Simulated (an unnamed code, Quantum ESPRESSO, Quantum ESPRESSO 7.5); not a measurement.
# W(110), 5 layers: vacuum level and surface dipole

Wanted: work functions and the surface dipole of W(110), 5 layers at several levels, with their cost.

Method: plane-wave DFT, PBE, GBRV ultrasoft pseudopotentials (geometry and cross-check by the unnamed code with PAW datasets; geometry under PBE), in Quantum ESPRESSO 7.5.

**Measured values to reproduce.**

“Anisotropic work function of elemental crystals” (2019, arxiv:1902.07811) quotes from earlier work for W (clean (110) face): work function (clean (110) face) 5.25 eV.

**1. Starting point**

The cell holds 5 atoms: 5 W. Its edges and angles: a = 2.737 Å, b = 2.737 Å, c = 24.938 Å, α = 90.0°, β = 90.0°, γ = 70.5°. It derives from W. Vacuum lies along c.

Coordinates:

```cif
data_structure
_symmetry_space_group_name_H-M 'P 1'
_symmetry_Int_Tables_number 1
_cell_length_a 2.7366
_cell_length_b 2.7366
_cell_length_c 24.9378
_cell_angle_alpha 90.000
_cell_angle_beta 90.000
_cell_angle_gamma 70.529
_cell_volume 176.08
loop_
_atom_site_label
_atom_site_type_symbol
_atom_site_fract_x
_atom_site_fract_y
_atom_site_fract_z
_atom_site_occupancy
W1 W 0.00000 0.00000 0.32080 1
W2 W 0.50000 0.50000 0.41040 1
W3 W 0.00000 0.00000 0.50000 1
W4 W 0.50000 0.50000 0.58960 1
W5 W 0.00000 0.00000 0.67920 1
```

**2. Relaxation with the unnamed code**

The geometry comes first, from a plane-wave PAW code, so that the later runs on this slab share one structure.

input.yaml

```yaml
crystal:
  lattice:
    - [2.2344574285, -1.58, 0.0]
    - [2.2344574285, 1.58, 0.0]
    - [0.0, 0.0, 24.9378297142]
  atoms:
    - { symbol: W, position: [0.0, 0.0, 0.3207977635] }
    - { symbol: W, position: [0.5, 0.5, 0.4103988818] }
    - { symbol: W, position: [0.0, 0.0, 0.5] }
    - { symbol: W, position: [0.5, 0.5, 0.5896011182] }
    - { symbol: W, position: [0.0, 0.0, 0.6792022365] }
kpoints:
  mp_grid: { grid: [10, 10, 1] }
hamiltonian:
  xc: pbe
scf:
  occupations: { method: fermi_dirac, width: 0.1 }
  convergence: { dr2_threshold: 1.0e-08 }
efield:
  axis: 3
  dipole_correction: true
  ramp_position: 0.97
  ramp_width: 0.04
relax:
  f_tol: 0.01
  constraints: [{ sites: [2] }]
output:
  write_potential: true
  write_density: true
  volumetric_format: npy
```

Started as:

```
$ dft run input.yaml --threads 4 --pin off --max-ram 8192MiB --backend cpu --events-out ev --progress --plain --runs-dir out
```

Numbers of over 12 decimals in the logs are rounded to 6 here.

Output:

```text
Engine: dft, aarch64-unknown-linux-gnu
Pseudopotentials: kind: paw
Pseudopotential: W, paw, valence charge 14, recommended cutoff 420 eV (normal), W.paw
Functional definition: PBE
  parameter kappa = 0.804
  parameter beta = 0.066725
  exchange = pbe_x(kappa = kappa, mu = beta*pi^2/3)
  correlation = pbe_c(beta = beta)
Crystal: 5 atoms, lattice volume = 176.083 Å³
Basis set: ecut = 420 eV, 3489 PW (Γ), exchange–correlation on 40×40×360 points (8 copies of the dense FFT grid, shifted against one another)
Bands: 42, of which v1, the nominal top of the filled ones, is band 35 counted from 1 (34 counted from 0)
Symmetry: 4 space group operations
k-points: 31 of 100
Non-local potential: W, projectors of the file, l = 0: 3, l = 1: 2, l = 2: 2, l = 3: 1
PAW form: soft (Blöchl's): semilocal exchange-correlation on the pseudo side does not see the compensation charge
PAW one-centre angular grid: W, 590 points (default); XC on 64 Gauss nodes
Initial density: superposition of atomic densities (neutral atoms: chi_scale 0, normalization atom), corrected by the library's trained network
Initial wavefunctions: pseudopotential atomic-orbital guess
Functional: x = pbe(κ = 0.804, μ = 0.219515), c = pbe(β = 0.066725)
SCF iter   1: F=—  HF=-51921.248096 eV  |F-HF|=—  |Δ(HF+E_count)|=         —  Δρ=6.08e-3  dr2=6.65e-1  ethr=1.77e-3  p=0.000 e·Å  D=3.97e-4 V/Å  ΔV_dip=-0.01 eV  dr2_dipole=4.30e-4  V_vac-E_F(+/−)=4.97/4.98 eV  ⟨swp⟩=7.8  Hψ=13410  notcnv=0  defer=16
efield: sawtooth ramp at fractional position 0.9700 (set: `efield.ramp_position`, or a place that a band, a saddle search or an elastic batch's reference lends), width 0.0400; the density the first Hamiltonian is built on has a dipole p = 0.000 e·Å; the dipole correction subtracts the counter field D = 3.97e-4 V/Å, which shifts the + side's vacuum level by -0.01 eV against the − side's; the planar-averaged density in the ramp window peaks in size at 3.4e-5 e/Å³
automatic band count: the SCF goes on with 49 bands, as 42 were too few: the levels above may hold too much charge
preconditioner: auto → LDOS  [metal: Δε(μ)=0.033 eV  Ē_g=5.994 eV  σ=0.100 eV  W_gap=0.08  n_scr=18 (ndim 8)  ℏωp=15.3 eV  f_vac=0.483  D(μ)=4.60/eV (n_scr^D=16)  β→1.0]
SCF iter   2: F=—  HF=-51921.226747 eV  |F-HF|=—  |Δ(HF+E_count)|=   2.13e-2  Δρ=1.48e-3  dr2=5.84e-3  ethr=9.50e-4  p=0.000 e·Å  D=2.09e-5 V/Å  ΔV_dip=-0.00 eV  dr2_dipole=1.58e-5  V_vac-E_F(+/−)=4.91/4.91 eV  ⟨swp⟩=1.6  Hψ=1821  notcnv=0  defer=28
SCF iter   3: F=—  HF=-51921.225318 eV  |F-HF|=—  |Δ(HF+E_count)|=   1.43e-3  Δρ=6.74e-4  dr2=1.95e-3  ethr=8.35e-6  p=0.000 e·Å  D=3.69e-5 V/Å  ΔV_dip=-0.00 eV  dr2_dipole=4.87e-7  V_vac-E_F(+/−)=4.91/4.91 eV  ⟨swp⟩=3.6  Hψ=2959  notcnv=0  defer=28
SCF iter   4: F=—  HF=-51921.225118 eV  |F-HF|=—  |Δ(HF+E_count)|=   2.00e-4  Δρ=1.05e-4  dr2=2.95e-5  ethr=2.79e-6  p=0.000 e·Å  D=1.61e-5 V/Å  ΔV_dip=-0.00 eV  dr2_dipole=3.55e-9  V_vac-E_F(+/−)=4.91/4.91 eV  ⟨swp⟩=2.2  Hψ=1843  notcnv=0  defer=28
SCF iter   5: F=—  HF=-51921.225104 eV  |F-HF|=—  |Δ(HF+E_count)|=   1.42e-5  Δρ=3.22e-5  dr2=3.19e-6  ethr=4.21e-8  p=0.000 e·Å  D=5.83e-6 V/Å  ΔV_dip=-0.00 eV  dr2_dipole=6.79e-9  V_vac-E_F(+/−)=4.90/4.90 eV  ⟨swp⟩=3.3  Hψ=2628  notcnv=0  defer=28
SCF iter   6: F=—  HF=-51921.225184 eV  |F-HF|=—  |Δ(HF+E_count)|=   8.08e-5  Δρ=9.62e-6  dr2=5.29e-7  ethr=4.55e-9  p=0.000 e·Å  D=3.11e-6 V/Å  ΔV_dip=-0.00 eV  dr2_dipole=1.80e-9  V_vac-E_F(+/−)=4.90/4.90 eV  ⟨swp⟩=3.2  Hψ=2866  notcnv=0  defer=27
SCF iter   7: F=—  HF=-51921.225185 eV  |F-HF|=—  |Δ(HF+E_count)|=   1.86e-7  Δρ=3.06e-6  dr2=1.78e-8  ethr=7.56e-10  p=0.000 e·Å  D=1.99e-6 V/Å  ΔV_dip=-0.00 eV  dr2_dipole=1.29e-10  V_vac-E_F(+/−)=4.90/4.90 eV  ⟨swp⟩=2.2  Hψ=2087  notcnv=0  defer=27
SCF iter   8: F=-51921.225185 eV  HF=-51921.225185 eV  |F-HF|=6.55e-11  |Δ(HF+E_count)|=   6.72e-8  Δρ=9.40e-7  dr2=3.01e-9  ethr=1.43e-11  p=0.000 e·Å  D=1.51e-6 V/Å  ΔV_dip=-0.00 eV  dr2_dipole=1.64e-11  V_vac-E_F(+/−)=4.90/4.90 eV  ⟨swp⟩=11.5  Hψ=10148  notcnv=0
SCF 1 converged in 8 iterations: F = -51921.225185 eV  dr2 = 3.01e-9
  greatest PAW one-centre occupation: 1.000 electrons in one spin orbital (limit 2), on the W atom at site 4 (counted from 0), in its partial waves of l = 0
relax step   1: F+E_penalty+E_count = -51921.22518467 eV  Δ(F+E_penalty+E_count) = +0.000e0 eV  max|allowed force component| = 6.855e-1 eV/Å  Δτ_max = 0.0000 Å  (8 SCF iters, accepted)
Bands: 49, of which v1, the nominal top of the filled ones, is band 35 counted from 1 (34 counted from 0)
Initial density: handed on by an earlier stage of this run
Initial wavefunctions: those handed on with the density
iter 1 solved again at ethr=1.67e-3 eV; its pass at ethr=3.10e-3 eV (dr2=1.17e0 eV) is discarded
SCF iter   1: F=—  HF=-51921.224229 eV  |F-HF|=—  |Δ(HF+E_count)|=         —  Δρ=1.19e-2  dr2=1.17e0  ethr=1.67e-3  p=0.000 e·Å  D=5.57e-6 V/Å  ΔV_dip=-0.00 eV  dr2_dipole=1.43e-8  V_vac-E_F(+/−)=4.97/4.97 eV  ⟨swp⟩=1.1  Hψ=5973  notcnv=0  defer=40
efield: sawtooth ramp at fractional position 0.9700 (set: `efield.ramp_position`, or a place that a band, a saddle search or an elastic batch's reference lends), width 0.0400; the density the first Hamiltonian is built on has a dipole p = 0.000 e·Å; the dipole correction subtracts the counter field D = 5.57e-6 V/Å, which shifts the + side's vacuum level by -0.00 eV against the − side's; the planar-averaged density in the ramp window peaks in size at 8.8e-6 e/Å³
preconditioner: auto → LDOS  [metal: Δε(μ)=0.036 eV  Ē_g=6.025 eV  σ=0.100 eV  W_gap=0.09  n_scr=18 (ndim 8)  ℏωp=15.3 eV  f_vac=0.483  D(μ)=3.52/eV (n_scr^D=14)  β→1.0]
SCF iter   2: F=—  HF=-51921.167254 eV  |F-HF|=—  |Δ(HF+E_count)|=   5.70e-2  Δρ=5.63e-3  dr2=2.20e-1  ethr=1.67e-3  p=0.000 e·Å  D=7.96e-5 V/Å  ΔV_dip=-0.00 eV  dr2_dipole=1.44e-5  V_vac-E_F(+/−)=4.70/4.71 eV  ⟨swp⟩=2.4  Hψ=2318  notcnv=0  defer=40
SCF iter   3: F=—  HF=-51921.138788 eV  |F-HF|=—  |Δ(HF+E_count)|=   2.85e-2  Δρ=2.00e-3  dr2=2.74e-2  ethr=3.15e-4  p=0.000 e·Å  D=4.02e-5 V/Å  ΔV_dip=-0.00 eV  dr2_dipole=1.18e-6  V_vac-E_F(+/−)=4.78/4.78 eV  ⟨swp⟩=2.8  Hψ=2963  notcnv=0  defer=44
SCF iter   4: F=—  HF=-51921.133429 eV  |F-HF|=—  |Δ(HF+E_count)|=   5.36e-3  Δρ=3.77e-4  dr2=8.20e-4  ethr=3.91e-5  p=0.000 e·Å  D=2.54e-5 V/Å  ΔV_dip=-0.00 eV  dr2_dipole=1.98e-7  V_vac-E_F(+/−)=4.74/4.74 eV  ⟨swp⟩=2.8  Hψ=2336  notcnv=0  defer=44
[...]
SCF iter   5: F=—  HF=-51921.252889 eV  |F-HF|=—  |Δ(HF+E_count)|=   1.55e-4  Δρ=7.05e-5  dr2=4.02e-5  ethr=1.77e-6  p=-0.000 e·Å  D=-2.34e-6 V/Å  ΔV_dip=0.00 eV  dr2_dipole=8.46e-10  V_vac-E_F(+/−)=4.80/4.80 eV  ⟨swp⟩=2.2  Hψ=2253  notcnv=0  defer=48
SCF iter   6: F=—  HF=-51921.252862 eV  |F-HF|=—  |Δ(HF+E_count)|=   2.71e-5  Δρ=2.84e-5  dr2=7.98e-6  ethr=5.74e-8  p=0.000 e·Å  D=2.00e-7 V/Å  ΔV_dip=-0.00 eV  dr2_dipole=2.14e-9  V_vac-E_F(+/−)=4.81/4.81 eV  ⟨swp⟩=2.2  Hψ=2147  notcnv=0  defer=48
SCF iter   7: F=—  HF=-51921.252941 eV  |F-HF|=—  |Δ(HF+E_count)|=   7.95e-5  Δρ=1.06e-5  dr2=2.30e-7  ethr=1.14e-8  p=0.000 e·Å  D=9.43e-7 V/Å  ΔV_dip=-0.00 eV  dr2_dipole=3.30e-11  V_vac-E_F(+/−)=4.82/4.82 eV  ⟨swp⟩=2.1  Hψ=1815  notcnv=0  defer=50
SCF iter   8: F=—  HF=-51921.252941 eV  |F-HF|=—  |Δ(HF+E_count)|=   2.36e-8  Δρ=2.35e-6  dr2=1.01e-8  ethr=3.29e-10  p=0.000 e·Å  D=9.83e-7 V/Å  ΔV_dip=-0.00 eV  dr2_dipole=4.97e-11  V_vac-E_F(+/−)=4.82/4.82 eV  ⟨swp⟩=3.2  Hψ=3077  notcnv=0  defer=50
SCF iter   9: F=-51921.252941 eV  HF=-51921.252941 eV  |F-HF|=5.09e-10  |Δ(HF+E_count)|=   2.31e-8  Δρ=5.40e-7  dr2=6.51e-10  ethr=1.43e-11  p=0.000 e·Å  D=1.20e-6 V/Å  ΔV_dip=-0.00 eV  dr2_dipole=1.53e-13  V_vac-E_F(+/−)=4.82/4.82 eV  ⟨swp⟩=11.1  Hψ=9941  notcnv=0
SCF 3 converged in 9 iterations: F = -51921.252941 eV  dr2 = 6.51e-10
relax step   3: F+E_penalty+E_count = -51921.25294136 eV  Δ(F+E_penalty+E_count) = -2.776e-2 eV  max|allowed force component| = 8.480e-2 eV/Å  Δτ_max = 0.0366 Å  (9 SCF iters, accepted)
SCF iter   1: F=—  HF=-51921.254207 eV  |F-HF|=—  |Δ(HF+E_count)|=         —  Δρ=8.38e-4  dr2=5.57e-3  ethr=1.18e-4  p=0.000 e·Å  D=1.48e-6 V/Å  ΔV_dip=-0.00 eV  dr2_dipole=1.16e-10  V_vac-E_F(+/−)=4.82/4.82 eV  ⟨swp⟩=2.0  Hψ=2488  notcnv=0  defer=52
efield: sawtooth ramp at fractional position 0.9700 (set: `efield.ramp_position`, or a place that a band, a saddle search or an elastic batch's reference lends), width 0.0400; the density the first Hamiltonian is built on has a dipole p = 0.000 e·Å; the dipole correction subtracts the counter field D = 1.48e-6 V/Å, which shifts the + side's vacuum level by -0.00 eV against the − side's; the planar-averaged density in the ramp window peaks in size at 2.8e-6 e/Å³
preconditioner: auto → LDOS  [metal: Δε(μ)=0.076 eV  Ē_g=5.998 eV  σ=0.100 eV  W_gap=0.18  n_scr=18 (ndim 8)  ℏωp=15.3 eV  f_vac=0.483  D(μ)=4.05/eV (n_scr^D=16)  β→1.0]
SCF iter   2: F=—  HF=-51921.253886 eV  |F-HF|=—  |Δ(HF+E_count)|=   3.21e-4  Δρ=4.39e-4  dr2=1.22e-3  ethr=7.96e-6  p=0.000 e·Å  D=1.67e-5 V/Å  ΔV_dip=-0.00 eV  dr2_dipole=1.18e-6  V_vac-E_F(+/−)=4.84/4.84 eV  ⟨swp⟩=2.0  Hψ=2237  notcnv=0  defer=51
SCF iter   3: F=—  HF=-51921.253754 eV  |F-HF|=—  |Δ(HF+E_count)|=   1.32e-4  Δρ=1.51e-4  dr2=1.71e-4  ethr=1.75e-6  p=0.000 e·Å  D=7.11e-6 V/Å  ΔV_dip=-0.00 eV  dr2_dipole=1.56e-7  V_vac-E_F(+/−)=4.83/4.83 eV  ⟨swp⟩=3.3  Hψ=2824  notcnv=0  defer=51
SCF iter   4: F=—  HF=-51921.253723 eV  |F-HF|=—  |Δ(HF+E_count)|=   3.12e-5  Δρ=3.80e-5  dr2=1.19e-5  ethr=2.44e-7  p=0.000 e·Å  D=4.10e-6 V/Å  ΔV_dip=-0.00 eV  dr2_dipole=8.94e-9  V_vac-E_F(+/−)=4.83/4.83 eV  ⟨swp⟩=2.3  Hψ=2044  notcnv=0  defer=51
SCF iter   5: F=—  HF=-51921.253710 eV  |F-HF|=—  |Δ(HF+E_count)|=   1.30e-5  Δρ=1.09e-5  dr2=3.54e-7  ethr=1.70e-8  p=0.000 e·Å  D=2.33e-6 V/Å  ΔV_dip=-0.00 eV  dr2_dipole=6.84e-12  V_vac-E_F(+/−)=4.83/4.83 eV  ⟨swp⟩=2.1  Hψ=2071  notcnv=0  defer=51
SCF iter   6: F=—  HF=-51921.253784 eV  |F-HF|=—  |Δ(HF+E_count)|=   7.42e-5  Δρ=2.71e-6  dr2=2.41e-8  ethr=5.06e-10  p=0.000 e·Å  D=1.59e-6 V/Å  ΔV_dip=-0.00 eV  dr2_dipole=1.27e-11  V_vac-E_F(+/−)=4.83/4.83 eV  ⟨swp⟩=2.5  Hψ=2238  notcnv=0  defer=51
SCF iter   7: F=-51921.253784 eV  HF=-51921.253784 eV  |F-HF|=3.37e-9  |Δ(HF+E_count)|=   2.97e-8  Δρ=6.65e-7  dr2=1.21e-9  ethr=1.43e-11  p=0.000 e·Å  D=1.39e-6 V/Å  ΔV_dip=-0.00 eV  dr2_dipole=3.61e-12  V_vac-E_F(+/−)=4.83/4.83 eV  ⟨swp⟩=11.4  Hψ=10139  notcnv=0
SCF 4 converged in 7 iterations: F = -51921.253784 eV  dr2 = 1.21e-9
  greatest PAW one-centre occupation: 1.000 electrons in one spin orbital (limit 2), on the W atom at site 0 (counted from 0), in its partial waves of l = 0
relax step   4: F+E_penalty+E_count = -51921.25378415 eV  Δ(F+E_penalty+E_count) = -8.428e-4 eV  max|allowed force component| = 1.476e-3 eV/Å  Δτ_max = 0.0102 Å  (7 SCF iters, accepted)
NSCF: frozen V_eff on 31 k-points
the band table was solved once a step of the walk had ended and its energy, with any forces and stress, was formed, with the checks that follow a solve (7849 applications of the Hamiltonian). They found nothing against the state; the energy, forces and stress were not computed again (output.eigenvalues in the input reference)
WARN: The output density's exchange-correlation potential varies sharply where the density is thin. Do not read a vacuum level from v_tot or v_xc, or from such a field of the output density. On a cell that repeats whose density bears no net charge and no dipole along the vacuum's axis use v_es (v_loc + v_h of the components); under efield.dipole_correction with no amplitude use v_es + v_field, which holds any externa [...]
SCF converged after 7 iterations
Free energy (F): -51921.253784 eV
Harris-Foulkes:  -51921.253784 eV  (|F-HF|=3.37e-9)
Internal energy: -51921.120183 eV  (E = F + TS)
E sigma→0 (E₀):  -51921.186984 eV
Entropy (-TS):   -0.133601 eV (-26.720 meV/atom)
Fermi energy:    7.616469 eV
Dipole field:    D = 0.000004 V/Å  (p = 0.000004 e·Å, saw-weighted, corrected)
Work function:   Φ+ = 4.8346 eV   Φ− = 4.8347 eV
Levels:          The Fermi level and band energies are counted from a zero that moves with the ramp; work functions are not
--- Per-component energies (eV) ---
  E_band       = -1450.056876
  E_kinetic    = 2243.712530
  E_local      = -83824.881060  (includes V_loc(G=0)·N_el)
  E_nonlocal   = 4.902235
  E_hartree    = 40969.830556
  E_xc         = -1330.757702
  E_vxc        = -1188.731861  (∫ρ·V_xc dr)
  E_paw        = -42812.465572  (= ΣΔE_a)
  E_vpaw       = -624.721309  (= ΣTr[D̂ρ^β])
  E_aug_tail   = -0.000290  (compensation charges beyond the density's cutoff)
  E_efield     = 0.000000  (sawtooth field / dipole correction)
  E_vefield    = -0.000072  (∫n·V_field dr)
  E_ewald      = 32828.539120
  E_smearing   = -0.133601  (= −TS)
  E_closure    = -0.000000  (closes the sum)
  Σ components = -51921.253784   (vs F -51921.253784, Δ=0.00e0)
--- Forces (eV/Å), atoms counted from 1 ---
  atom   1  W      0.00000000    -0.00000000    -0.00147582
  atom   2  W      0.00000000    -0.00000000    -0.00055673
  atom   3  W      0.00000000    -0.00000000    -0.00000864
  atom   4  W      0.00000000     0.00000000     0.00057380
  atom   5  W      0.00000000     0.00000000     0.00146662
  max |Σ_I F_I| component: 7.70e-7 eV/Å
--- Band table (eV; the first three rows and the last of 31) ---
  k-point 0: bands = [... 31 lower, 6.1961, 6.3332, 6.3633, 6.7448, 7.4898, 7.6928, 8.1956, 9.2250, ... 10 higher]
  k-point 1: bands = [... 31 lower, 6.0736, 6.1232, 6.6013, 7.0240, 7.0718, 7.6228, 8.0558, 9.0022, ... 10 higher]
  k-point 2: bands = [... 31 lower, 5.7722, 5.9032, 6.3036, 6.5008, 7.6265, 7.8628, 8.8112, 9.0010, ... 10 higher]
  k-point 30: bands = [... 31 lower, 7.2814, 7.9795, 8.3284, 8.4989, 9.2709, 9.4820, 9.5573, 9.6051, ... 10 higher]
--- Relaxed structure (4 steps of the walk, 3 accepted, 0 SCFs on fresh bases) ---
  F+E_penalty+E_count = -51921.25378415 eV   max|allowed force component| = 1.476e-3 eV/Å
  atoms:
    - { symbol: W, position: [-1.5417262152424538e-19, 1.5417262152424538e-19, 0.321150] }
    - { symbol: W, position: [0.5, 0.5, 0.408912] }
    - { symbol: W, position: [0.0, 0.0, 0.5] }
    - { symbol: W, position: [0.5, 0.5, 0.591088] }
    - { symbol: W, position: [1.541726984593525e-19, -1.541726984593525e-19, 0.678850] }
```

Wall time 24 s (4 threads of Arm Neoverse V2, shared host); peak memory 0.56 GiB.

Step by step:

```tsv
step	energy less that of the first step (eV)	largest force component (eV/Å)
1	0.0000	0.6855
2	0.0918	1.4025
3	-0.0278	0.0848
4	-0.0286	0.0015
```

Relaxation step 2 was tried and not accepted.

Forces are held to the 4 operations that the run works with; a distortion that breaks them can't arise in this run.

The atoms that moved most (Å):

```tsv
atom	dx	dy	dz	length
W2	0.000	0.000	-0.037	0.037
W4	0.000	0.000	0.037	0.037
W5	0.000	0.000	-0.009	0.009
W1	0.000	0.000	0.009	0.009
```

The relaxed structure:

```xyz
5
Lattice="2.2345 -1.5800 0.0000 2.2345 1.5800 0.0000 0.0000 0.0000 24.9378" Properties=species:S:1:pos:R:3
W     0.0000    0.0000    8.0088
W     2.2345    0.0000   10.1974
W     0.0000    0.0000   12.4689
W     2.2345    0.0000   14.7404
W     0.0000    0.0000   16.9291
```

The relaxation lowers the energy by 6 meV an atom. Held were the atoms numbered 3; the forces quoted are those on the free ones.

Numbers from this step:

| Item | Value |
| --- | --- |
| free energy | -51921.2538 eV |
| energy at zero smearing | -51921.1870 eV |
| smearing term TS | 0.1336 eV |
| Fermi energy | 7.616 eV |
| symmetry operations | 4 |
| work function of the upper face | 4.835 eV |
| work function of the lower face | 4.835 eV |
| dipole along the normal | 4.00e-6 e·Å |

[end of part 1 of 5]

[Logs are printed without paths, hosts, clocks, repeated set-up lines and the standing remarks that a program may print on its own settings, such as how far it seeks lower states.]

[Hosts, paths, dates, database ids (printed as entryN), source tags and the programs' standing remarks are cut or masked in the printed files.]

[Maps of the electrostatic potential energy from the unnamed code leave out the sawtooth potential of an applied field or a dipole correction, so their vacuum need not be flat; planar profiles and work functions include it.]
